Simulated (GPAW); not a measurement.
Consider KPF6 (R-3).

```
K P F
1.0
     3.55926    2.05494    2.32759
    -3.55926    2.05494    2.32759
     0.00000   -4.10988    2.32759
K P F
1 1 6
Cartesian
  0.0000 0.0000 3.4914
  0.0000 0.0000 0.0000
  2.5081 1.2616 3.2690
  2.3466 -1.5413 3.7138
  0.1615 2.8029 3.7138
  -2.5081 -1.2616 3.7138
  -0.1615 -2.8029 3.2690
  -2.3466 1.5413 3.2690
```

Absorber: atom 1, with 6 F at 2.82 Å and 6 F at 2.87 Å (distorted cuboctahedral, site symmetry -3). Method: GPAW, LDA, full core hole (charged cell), 16-atom cell with 6.2 Å between holes, 4×4×4 k points, dipole transitions, Gaussian full width 0.9 eV up to 4 eV, rising linearly to 3.5 eV at 25 eV.

Q: Where do the maxima of the K K edge fall?

Main maxima up to 30 eV above the zero (height): 2.7 eV (0.54), 4.7 eV (3.76), 7.3 eV (2.17), 14.2 eV (0.75) and 28.5 eV (1.39). A K edge sees empty p states on the absorber. The total-energy difference plus the lowest empty eigenvalue puts the zero at 3613.25 eV. One term is added: -19.73 eV, since the hole is spin-paired here and a spin-polarised one costs that much less in the free atom (computed apart). The photon energy is then 3593.52 eV. The tabulated edge of the element is 3608.4 eV. The functional and the charged cell's background leave an error in such absolute values: in the free atom LDA prices this hole 11.1 eV below PBE (computed apart), and PBE is itself good to a few eV.

The K K spectrum (energy from the lowest empty level; intensity scaled to a mean of 1 over the first 20 eV; polarised curves are means over the symmetry-equivalent atoms):

```tsv
E (eV)	isotropic	ε ⊥ c	ε ∥ c
-2.0	0.00	0.00	0.00
-1.0	0.00	0.00	0.00
0.0	0.01	0.01	0.01
1.0	0.06	0.07	0.03
2.0	0.24	0.27	0.17
3.0	0.49	0.53	0.39
4.0	1.69	2.06	0.95
5.0	3.39	2.84	4.48
6.0	1.62	1.38	2.09
7.0	2.10	2.04	2.20
8.0	1.81	1.96	1.53
9.0	1.26	1.20	1.39
10.0	1.14	0.98	1.47
11.0	0.73	0.77	0.66
12.0	0.68	0.82	0.40
13.0	0.74	0.83	0.55
14.0	0.75	0.81	0.62
15.0	0.73	0.78	0.62
16.0	0.63	0.72	0.45
17.0	0.55	0.68	0.30
18.0	0.53	0.65	0.28
19.0	0.51	0.59	0.35
20.0	0.50	0.54	0.43
21.0	0.51	0.52	0.49
22.0	0.54	0.54	0.54
23.0	0.62	0.60	0.66
24.0	0.77	0.71	0.87
25.0	0.95	0.87	1.13
26.0	1.14	1.05	1.33
27.0	1.30	1.22	1.45
28.0	1.38	1.32	1.50
29.0	1.38	1.29	1.56
30.0	1.33	1.18	1.63
31.0	1.26	1.08	1.61
```

The holes are only 6.2 Å apart, so the shape is probably not converged with cell size; no larger cell was run here. The mesh is coarse (0.28 Å⁻¹ between points), so small maxima may be mesh ripples. Lifetime broadening is put in by hand, and intensities beyond about 20 eV depend on it and on the partial waves; weight that the partial waves miss at high energy is lost. The structure is a computed Materials Project entry and may be a hypothetical form.

What the underlying runs cost (GPAW, LDA, KPF6, cutoff 500 eV), all on 4 MPI ranks of Intel Xeon Platinum 8488C (Sapphire Rapids), shared host:

| run | atoms | k-mesh | spectrum's k-mesh | empty bands | core hole | wall time |
| --- | --- | --- | --- | --- | --- | --- |
| SCF | 8 | 6×6×6 | – | – | – | 33 s |
| core-level spectrum | 16 | 3×3×3 | 4×4×4 | 124 | FCH | 2.5 min |

[Banner, clock and machine lines of the logs are left out without a mark of their own.]

[Logs are printed without paths, hosts, clocks, repeated set-up lines and the standing remarks that a program may print on its own settings, such as how far it seeks lower states.]

[Hosts, paths, dates, database ids (printed as entryN), source tags and the programs' standing remarks are cut or masked in the printed files.]

[Lists of maxima count a maximum above −3 eV only where it reaches 4 % of the highest in the window and stands out from its surroundings by 2 % of it (1.5 % where it reaches 55 %); shoulders and weaker maxima are passed over, and of the rest the first, up to two pre-edge ones and the few strongest are named.]
